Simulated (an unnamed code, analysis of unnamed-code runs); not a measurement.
# Moving an added hole between O sites in YPO4 (I4_1/amd), part 2 of 4

Aim: the energy barrier that a trapped hole meets when it moves from one O atom to another one nearby in YPO4 (I4_1/amd). The model is a cell of 96 host atoms.

unnamed code; plane-wave PAW DFT, PBEsol+U; relaxation of all atoms of a supercell at fixed charge in a uniform background; PAW set soft_1.

So far. Step 2 (The cell without the carrier): The largest displacement from an ideal site is 0.030 Å.

## Step 3: The hole on the first site

The nearest neighbour or neighbours of the site start displaced and the site's starting moment is changed by the carrier's spin, since a carrier doesn't trap itself in the undistorted lattice.

Contents of A.relax/input.yaml:

```yaml
crystal:
  lattice:
    - [-6.89181453, 6.89181453, 6.00137829]
    - [6.89181453, -6.89181453, 6.00137829]
    - [6.89181453, 6.89181453, -6.00137829]
  atoms:
    - { symbol: "Y", position: [-0.000478, -0.000214, -9.3e-05] }
    - { symbol: "Y", position: [0.374527, 0.124792, 0.249915] }
    - { symbol: P, position: [0.108293, 0.367045, 0.241417] }
    - { symbol: P, position: [0.249526, 0.249782, -9.3e-05] }
    - { symbol: O, position: [0.084438, 0.171159, 0.413439] }
    - { symbol: O, position: [0.045905, 0.382644, 0.336374] }
    - { symbol: O, position: [0.045919, 0.2097, 0.163441] }
    - { symbol: O, position: [0.257388, 0.171184, 0.086398] }
    - { symbol: O, position: [0.328158, 0.241937, 0.413444] }
    - { symbol: O, position: [0.289623, 0.453418, 0.336379], spin: 1.0 }
    - { symbol: O, position: [0.116677, 0.453412, 0.16343] }
    - { symbol: O, position: [0.328132, 0.41488, 0.086358] }
    - { symbol: "Y", position: [-0.000464, -0.000207, 0.499927] }
    - { symbol: "Y", position: [0.374536, 0.124776, 0.749912] }
    - { symbol: P, position: [0.124527, 0.374798, 0.749905] }
    - { symbol: P, position: [0.249533, 0.249785, 0.499914] }
    - { symbol: O, position: [0.084431, 0.17115, 0.913429] }
    - { symbol: O, position: [0.04591, 0.382645, 0.836382] }
    - { symbol: O, position: [0.04591, 0.209703, 0.663437] }
    - { symbol: O, position: [0.257384, 0.171158, 0.586382] }
    - { symbol: O, position: [0.328154, 0.241927, 0.913442] }
    - { symbol: O, position: [0.289622, 0.453418, 0.836367] }
    - { symbol: O, position: [0.116663, 0.453417, 0.663434] }
    - { symbol: O, position: [0.328142, 0.414877, 0.586381] }
    - { symbol: "Y", position: [-0.000469, 0.499792, -9.2e-05] }
    - { symbol: "Y", position: [0.37453, 0.624789, 0.249899] }
    - { symbol: P, position: [0.124513, 0.874787, 0.249902] }
    - { symbol: P, position: [0.249538, 0.749791, -9.2e-05] }
    - { symbol: O, position: [0.084432, 0.671184, 0.413424] }
    - { symbol: O, position: [0.045883, 0.882633, 0.336369] }
    - { symbol: O, position: [0.045883, 0.709692, 0.163417] }
    - { symbol: O, position: [0.257386, 0.671165, 0.086377] }
    - { symbol: O, position: [0.328143, 0.741938, 0.413418] }
    - { symbol: O, position: [0.289604, 0.953401, 0.33638] }
    - { symbol: O, position: [0.116671, 0.953416, 0.163435] }
    - { symbol: O, position: [0.328157, 0.914883, 0.086391] }
    - { symbol: "Y", position: [-0.000479, 0.499796, 0.499896] }
    - { symbol: "Y", position: [0.374518, 0.624797, 0.749897] }
    - { symbol: P, position: [0.12454, 0.874789, 0.749928] }
    - { symbol: P, position: [0.249523, 0.749791, 0.499892] }
    - { symbol: O, position: [0.084447, 0.671167, 0.913428] }
    - { symbol: O, position: [0.045933, 0.88264, 0.836415] }
    - { symbol: O, position: [0.0459, 0.709696, 0.663432] }
    - { symbol: O, position: [0.257368, 0.671163, 0.58636] }
    - { symbol: O, position: [0.328173, 0.741954, 0.913445] }
    - { symbol: O, position: [0.289633, 0.953395, 0.836387] }
    - { symbol: O, position: [0.116688, 0.953425, 0.663469] }
    - { symbol: O, position: [0.328158, 0.914885, 0.586378] }
    - { symbol: "Y", position: [0.499547, -0.000197, -7.0e-05] }
    - { symbol: "Y", position: [0.874545, 0.12479, 0.249917] }
    - { symbol: P, position: [0.624524, 0.374803, 0.249918] }
    - { symbol: P, position: [0.749543, 0.249796, -8.1e-05] }
    - { symbol: O, position: [0.584436, 0.171174, 0.413433] }
    - { symbol: O, position: [0.545904, 0.382657, 0.33639] }
    - { symbol: O, position: [0.545912, 0.209709, 0.163453] }
    - { symbol: O, position: [0.757401, 0.171184, 0.0864] }
    - { symbol: O, position: [0.828155, 0.241949, 0.413433] }
    - { symbol: O, position: [0.78962, 0.45343, 0.336389] }
    - { symbol: O, position: [0.616668, 0.453416, 0.163438] }
    - { symbol: O, position: [0.828156, 0.41489, 0.086383] }
    - { symbol: "Y", position: [0.49953, -0.000208, 0.4999] }
    - { symbol: "Y", position: [0.874529, 0.124792, 0.749906] }
    - { symbol: P, position: [0.624523, 0.374778, 0.749905] }
    - { symbol: P, position: [0.749533, 0.249799, 0.499905] }
    - { symbol: O, position: [0.584447, 0.171168, 0.913446] }
    - { symbol: O, position: [0.545892, 0.382614, 0.836373] }
    - { symbol: O, position: [0.545914, 0.209686, 0.663433] }
    - { symbol: O, position: [0.757387, 0.171179, 0.586379] }
    - { symbol: O, position: [0.828161, 0.241944, 0.913444] }
    - { symbol: O, position: [0.789619, 0.453411, 0.836383] }
    - { symbol: O, position: [0.616665, 0.453401, 0.663437] }
    - { symbol: O, position: [0.828144, 0.414892, 0.586373] }
    - { symbol: "Y", position: [0.499515, 0.499776, -0.000111] }
    - { symbol: "Y", position: [0.874511, 0.624794, 0.249896] }
    - { symbol: P, position: [0.624546, 0.874788, 0.249911] }
    - { symbol: P, position: [0.749505, 0.749774, -0.000118] }
    - { symbol: O, position: [0.58443, 0.671168, 0.413436] }
    - { symbol: O, position: [0.545917, 0.882642, 0.336376] }
    - { symbol: O, position: [0.545929, 0.709694, 0.16344] }
    - { symbol: O, position: [0.757356, 0.671148, 0.08635] }
    - { symbol: O, position: [0.82815, 0.741939, 0.413445] }
    - { symbol: O, position: [0.789638, 0.953416, 0.336393] }
    - { symbol: O, position: [0.616697, 0.953407, 0.163435] }
    - { symbol: O, position: [0.828127, 0.914866, 0.086366] }
    - { symbol: "Y", position: [0.499522, 0.499793, 0.499911] }
    - { symbol: "Y", position: [0.874523, 0.624787, 0.749909] }
    - { symbol: P, position: [0.624526, 0.874798, 0.749907] }
    - { symbol: P, position: [0.749523, 0.749793, 0.499913] }
    - { symbol: O, position: [0.58441, 0.671148, 0.913405] }
    - { symbol: O, position: [0.54592, 0.882653, 0.836395] }
    - { symbol: O, position: [0.545884, 0.709704, 0.663417] }
    - { symbol: O, position: [0.757374, 0.671181, 0.586395] }
    - { symbol: O, position: [0.828127, 0.741927, 0.913411] }
    - { symbol: O, position: [0.789617, 0.9534, 0.836367] }
    - { symbol: O, position: [0.616677, 0.953429, 0.663443] }
    - { symbol: O, position: [0.828144, 0.914889, 0.586382] }
total_charge: 1
basis:
  ecutwfc: 420
  xc_grid: 2
hamiltonian:
  xc: pbesol
  hubbard:
    sites: [{ species: O, l: p, u_eff: 8.0 }]
    projectors: ortho-atomic
  pseudopotentials: { kind: paw, paw: { folder: soft_1 }, xc_functional: pbe }
kpoints:
  mp_grid: { grid: [1, 1, 1] }
magnetization:
  spin_polarized: true
  initial_magnetization: 1
  spin_locking: { lock_magnetization: hard }
scf:
  occupations: { method: fermi_dirac, width: 0.01 }
  max_iter: 120
  lower_state_search: "off"
output:
  forces: true
relax:
  f_tol: 0.015
  max_steps: 70
  escape_saddle: false
checkpoint:
  write: "../A.relax.run"
  compress: false
  write_wavefunctions: true
  write_every: 100000
```

Launch:

```bash
$ dft run input.yaml --threads 4 --pin off --max-ram 17899MiB --backend cpu --events-out ev --progress --plain --runs-dir out
```

Numbers of over 12 decimals in the logs are rounded to 6 here.

The log of the run:

```text
[...]
Crystal: 96 atoms, lattice volume = 1140.192 Å³
Basis set: ecut = 420 eV, 22273 PW (Γ), exchange–correlation on 160×160×160 points (8 copies of the dense FFT grid, shifted against one another)
Bands: 416, of which v1, the nominal top of the filled ones, is band 320 counted from 1 (319 counted from 0)
Symmetry: 1 space group operations
[...]
k-points: 1
[...]
Starting moments: Σ|m| = 1 μB on 1 of 96 sites
[...]
SCF iter   1: F=—  HF=-108391.469215 eV  |F-HF|=—  |Δ(HF+E_count)|=         —  Δρ=5.36e-2 (↑5.26e-2 ↓5.36e-2)  dr2=1.48e2  dr2_m=3.23e-1  M=1.000 μB ∫|m|=1.223 μB  β_m=0.30  ethr=3.10e-3  ⟨swp⟩=6.0  Hψ=3526  notcnv=0  defer=7
[...]
spin=Collinear: Resta preconditioning applied to the charge; magnetization (m = ρ↑ − ρ↓) channel mixes plain (no charge-response kernel on spin).
SCF iter   2: F=—  HF=-108396.200686 eV  |F-HF|=—  |Δ(HF+E_count)|=    4.73e0  Δρ=3.26e-2 (↑3.17e-2 ↓3.26e-2)  dr2=5.74e1  dr2_m=1.97e-1  M=1.000 μB ∫|m|=1.166 μB  β_m=0.55  ethr=3.10e-3  ⟨swp⟩=3.0  Hψ=1465  notcnv=0  defer=178
[...]
SCF iter   9: F=-108409.786081 eV  HF=-108409.786082 eV  |F-HF|=1.24e-6  |Δ(HF+E_count)|=   9.09e-6  Δρ=1.10e-5 (↑1.10e-5 ↓1.02e-5)  dr2=3.76e-6  dr2_m=1.14e-8  M=1.000 μB ∫|m|=1.095 μB  ethr=8.80e-10  ⟨swp⟩=5.0  Hψ=2518  notcnv=0
SCF 1 converged in 9 iterations: F = -108409.786081 eV  dr2 = 3.76e-6
[...]
relax step   1: F+E_penalty+E_count = -108409.78608075 eV  Δ(F+E_penalty+E_count) = +0.000e0 eV  max|allowed force component| = 2.701e0 eV/Å  Δτ_max = 0.0000 Å  (9 SCF iters, dr2 threshold 5.63e-6 eV, accepted)
[...]
relax step   2: F+E_penalty+E_count = -108410.17467123 eV  Δ(F+E_penalty+E_count) = -3.886e-1 eV  max|allowed force component| = 1.634e0 eV/Å  Δτ_max = 0.1947 Å  (6 SCF iters, dr2 threshold 1.00e-4 eV, accepted)
relax step   3: F+E_penalty+E_count = -108410.39303454 eV  Δ(F+E_penalty+E_count) = -2.184e-1 eV  max|allowed force component| = 6.227e-1 eV/Å  Δτ_max = 0.0542 Å  (5 SCF iters, dr2 threshold 1.00e-4 eV, accepted)
relax step   4: F+E_penalty+E_count = -108410.40722190 eV  Δ(F+E_penalty+E_count) = -1.419e-2 eV  max|allowed force component| = 4.064e-1 eV/Å  Δτ_max = 0.0180 Å  (4 SCF iters, dr2 threshold 5.63e-5 eV, accepted)
relax step   5: F+E_penalty+E_count = -108410.41487623 eV  Δ(F+E_penalty+E_count) = -7.654e-3 eV  max|allowed force component| = 6.235e-2 eV/Å  Δτ_max = 0.0215 Å  (4 SCF iters, dr2 threshold 2.40e-5 eV, accepted)
relax step   6: F+E_penalty+E_count = -108410.41547088 eV  Δ(F+E_penalty+E_count) = -5.946e-4 eV  max|allowed force component| = 3.148e-2 eV/Å  Δτ_max = 0.0044 Å  (5 SCF iters, dr2 threshold 2.43e-7 eV, accepted)
SCF iter   1: F=—  HF=-108410.413247 eV  |F-HF|=—  |Δ(HF+E_count)|=         —  Δρ=6.08e-5 (↑4.83e-5 ↓6.08e-5)  dr2=8.22e-5  dr2_m=4.04e-6  M=1.000 μB ∫|m|=1.085 μB  β_m=0.30  ethr=1.42e-7  ⟨swp⟩=4.0  Hψ=1971  notcnv=0  defer=179
[...]
SCF iter   5: F=-108410.415576 eV  HF=-108410.415576 eV  |F-HF|=1.31e-10  |Δ(HF+E_count)|=   4.03e-8  Δρ=5.80e-7 (↑5.54e-7 ↓5.80e-7)  dr2=1.69e-8  dr2_m=6.49e-11  M=1.000 μB ∫|m|=1.085 μB  ethr=1.56e-11  ⟨swp⟩=4.0  Hψ=2182  notcnv=0
SCF 7 converged in 5 iterations: F = -108410.415576 eV  dr2 = 1.69e-8
relax step   7: F+E_penalty+E_count = -108410.41557555 eV  Δ(F+E_penalty+E_count) = -1.047e-4 eV  max|allowed force component| = 8.367e-3 eV/Å  Δτ_max = 0.0012 Å  (5 SCF iters, accepted)
NSCF: frozen V_eff on 1 k-points
[...]
SCF converged after 5 iterations
Magnetization: 1.0000 μB (320.0000 up, 319.0000 down)
Absolute magnetization: 1.0856 μB (∫|ρ↑−ρ↓|, with the PAW one-centre terms)
[...]
Per-site moments (μB) at R_I (Å): [(-6.788518842020868e-5, 0.943616), (-1.8309389289087078e-5, 0.953554), (-0.00453401, 0.611567), [... 93 left out ...]
Free energy (F): -108410.415576 eV
[...]
Internal energy: -108410.415576 eV  (E = F + TS)
E sigma→0 (E₀):  -108410.415576 eV
Fermi energy:    6.096329 (↑ 8.241946, ↓ 6.093016) eV
[...]
--- Forces (eV/Å), atoms counted from 1 ---
  atom   1  Y      0.00031981     0.00174410    -0.00001111
  atom   2  Y     -0.00104598    -0.00078928    -0.00003854
  atom   3  P     -0.00001780     0.00836710    -0.00694218
  [... 2 atoms left out ...]
  atom   6  O     -0.00288504    -0.00348624     0.00089177
  atom   7  O      0.00293032    -0.00349934     0.00087601
  [... 2 atoms left out ...]
  atom  10  O      0.00002272    -0.00087427     0.00348693
  atom  11  O      0.00000337    -0.00049888     0.00145640
  atom  12  O     -0.00043561     0.00230978    -0.00144454
  [... 13 atoms left out ...]
  atom  26  Y      0.00005263    -0.00206258    -0.00026593
  [... 5 atoms left out ...]
  atom  32  O     -0.00001939     0.00124785    -0.00054793
  atom  33  O      0.00046231     0.00227683    -0.00150059
  [... 43 atoms left out ...]
  atom  77  O      0.00000388     0.00152804     0.00065353
  [... 19 atoms left out ...]
  max |Σ_I F_I| component: 1.01e-4 eV/Å
--- Band table (eV) ---
[...]
Occupation matrices written to <dir>
--- Relaxed structure (7 steps of the walk, 7 accepted, 0 SCFs on fresh bases) ---
  F+E_penalty+E_count = -108410.41557555 eV   max|allowed force component| = 8.367e-3 eV/Å
  atoms:
    - { symbol: Y, position: [-0.001626, -0.004536, -0.003201] }
    - { symbol: Y, position: [0.375066, 0.124065, 0.250074] }
    - { symbol: P, position: [0.103096, 0.367231, 0.236035] }
    [... 2 atoms left out ...]
    - { symbol: O, position: [0.040957, 0.384074, 0.332420] }
    - { symbol: O, position: [0.040957, 0.208707, 0.157053] }
    [... 2 atoms left out ...]
    - { symbol: O, position: [0.280524, 0.444175, 0.336517] }
    - { symbol: O, position: [0.117662, 0.456338, 0.161494] }
    - { symbol: O, position: [0.327140, 0.415177, 0.092066] }
    [... 13 atoms left out ...]
    - { symbol: Y, position: [0.377906, 0.631523, 0.246551] }
    [... 5 atoms left out ...]
    - { symbol: O, position: [0.257647, 0.672239, 0.085579] }
    - { symbol: O, position: [0.327142, 0.735245, 0.412134] }
    [... 43 atoms left out ...]
    - { symbol: O, position: [0.581491, 0.667877, 0.413784] }
    [... 19 atoms left out ...]
```

Run time: 2.4 min. Hardware: 4 threads of Arm Neoverse V2, shared host; peak memory 2.9 GiB; 9.5 min of CPU time.

The steps of the relaxation:

```
step  energy less that of the first step (eV)  largest force component (eV/Å)
   1                                   0.0000                          2.7012
   2                                  -0.3886                          1.6339
   3                                  -0.6070                          0.6227
   4                                  -0.6211                          0.4064
   5                                  -0.6288                          0.0624
   6                                  -0.6294                          0.0315
   7                                  -0.6295                          0.0084
```

The atoms that moved most (Å):

```
atom      dx      dy      dz  length
 Y85   0.000   0.147   0.023   0.149
 O10   0.000   0.002  -0.111   0.111
 Y26   0.000  -0.046   0.081   0.093
  P3   0.000  -0.074   0.002   0.074
  O7  -0.017  -0.071   0.003   0.073
  O6   0.017  -0.071   0.003   0.073
 O12   0.048   0.030  -0.038   0.069
 O33  -0.048   0.030  -0.038   0.069
```

The moves above count from the input, in which the site's nearest neighbours were already displaced; the distances below compare with the cell without the carrier.

Distances from O10 without and with the hole:

```
atom  without (Å)  with (Å)
  P3         1.52      1.66
 Y85         2.32      2.50
 Y26         2.38      2.57
 O11         2.38      2.42
```

The largest changes of the moments are 0.70 μB on O10, 0.02 μB on O7 and 0.02 μB on O6. The largest part sits on the chosen site.

## Step 4: The hole on the second site

The same start is made on the second site, to get the end of the hop.

B.relax/input.yaml, as its differences from A.relax/input.yaml of step 3:

```diff
@@ -8,3 +8,3 @@
     - { symbol: "Y", position: [0.374527, 0.124792, 0.249915] }
-    - { symbol: P, position: [0.108293, 0.367045, 0.241417] }
+    - { symbol: P, position: [0.12527, 0.367045, 0.258393] }
     - { symbol: P, position: [0.249526, 0.249782, -9.3e-05] }
@@ -15,4 +15,4 @@
     - { symbol: O, position: [0.328158, 0.241937, 0.413444] }
-    - { symbol: O, position: [0.289623, 0.453418, 0.336379], spin: 1.0 }
-    - { symbol: O, position: [0.116677, 0.453412, 0.16343] }
+    - { symbol: O, position: [0.289623, 0.453418, 0.336379] }
+    - { symbol: O, position: [0.116677, 0.453412, 0.16343], spin: 1.0 }
     - { symbol: O, position: [0.328132, 0.41488, 0.086358] }
@@ -129,3 +129,3 @@
 checkpoint:
-  write: "../A.relax.run"
+  write: "../B.relax.run"
   compress: false
```

The log of the run:

```text
[...]
Crystal: 96 atoms, lattice volume = 1140.192 Å³
Basis set: ecut = 420 eV, 22273 PW (Γ), exchange–correlation on 160×160×160 points (8 copies of the dense FFT grid, shifted against one another)
Bands: 416, of which v1, the nominal top of the filled ones, is band 320 counted from 1 (319 counted from 0)
Symmetry: 1 space group operations
[...]
k-points: 1
[...]
Starting moments: Σ|m| = 1 μB on 1 of 96 sites
[...]
SCF iter   1: F=—  HF=-108391.469275 eV  |F-HF|=—  |Δ(HF+E_count)|=         —  Δρ=5.36e-2 (↑5.26e-2 ↓5.36e-2)  dr2=1.48e2  dr2_m=3.23e-1  M=1.000 μB ∫|m|=1.224 μB  β_m=0.30  ethr=3.10e-3  ⟨swp⟩=6.0  Hψ=3526  notcnv=0  defer=8
[...]
Occupation matrices written to <dir>
--- Relaxed structure (7 steps of the walk, 7 accepted, 0 SCFs on fresh bases) ---
  F+E_penalty+E_count = -108410.41557597 eV   max|allowed force component| = 8.290e-3 eV/Å
  atoms:
    - { symbol: Y, position: [-0.001691, -0.004536, -0.003265] }
    - { symbol: Y, position: [0.374355, 0.124495, 0.249532] }
    - { symbol: P, position: [0.130839, 0.367229, 0.263779] }
    [... 2 atoms left out ...]
    - { symbol: O, position: [0.051298, 0.384073, 0.342762] }
    - { symbol: O, position: [0.051298, 0.208705, 0.167395] }
    [... 2 atoms left out ...]
    - { symbol: O, position: [0.294488, 0.456335, 0.338320] }
    - { symbol: O, position: [0.107304, 0.444175, 0.163298] }
    - { symbol: O, position: [0.322755, 0.415177, 0.087680] }
    [... 13 atoms left out ...]
    - { symbol: Y, position: [0.384617, 0.631523, 0.253264] }
    [... 5 atoms left out ...]
    - { symbol: O, position: [0.253739, 0.667878, 0.086032] }
    - { symbol: O, position: [0.322758, 0.735246, 0.407749] }
    [... 43 atoms left out ...]
    - { symbol: O, position: [0.586305, 0.672238, 0.414236] }
    [... 19 atoms left out ...]
[key lines of the parts left out:]
SCF converged after 5 iterations
Magnetization: 1.0000 μB (320.0000 up, 319.0000 down)
Free energy (F): -108410.415576 eV
Fermi energy:    6.096319 (↑ 8.241949, ↓ 6.093006) eV
```

Run time: 2.5 min. Hardware: 4 threads; peak memory 2.9 GiB.

Distances from O11 without and with the hole:

```
atom  without (Å)  with (Å)
  P3         1.52      1.66
 Y25         2.32      2.50
 Y26         2.38      2.57
 O10         2.38      2.42
```

The largest changes of the moments are 0.70 μB on O11, 0.02 μB on O6 and 0.02 μB on O7. The largest part sits on the chosen site.

(Continued in part 3 of 4.)

[Logs are printed without paths, hosts, clocks, repeated set-up lines and the standing remarks that a program may print on its own settings, such as how far it seeks lower states.]

[Hosts, paths, dates, database ids (printed as entryN), source tags and the programs' standing remarks are cut or masked in the printed files.]
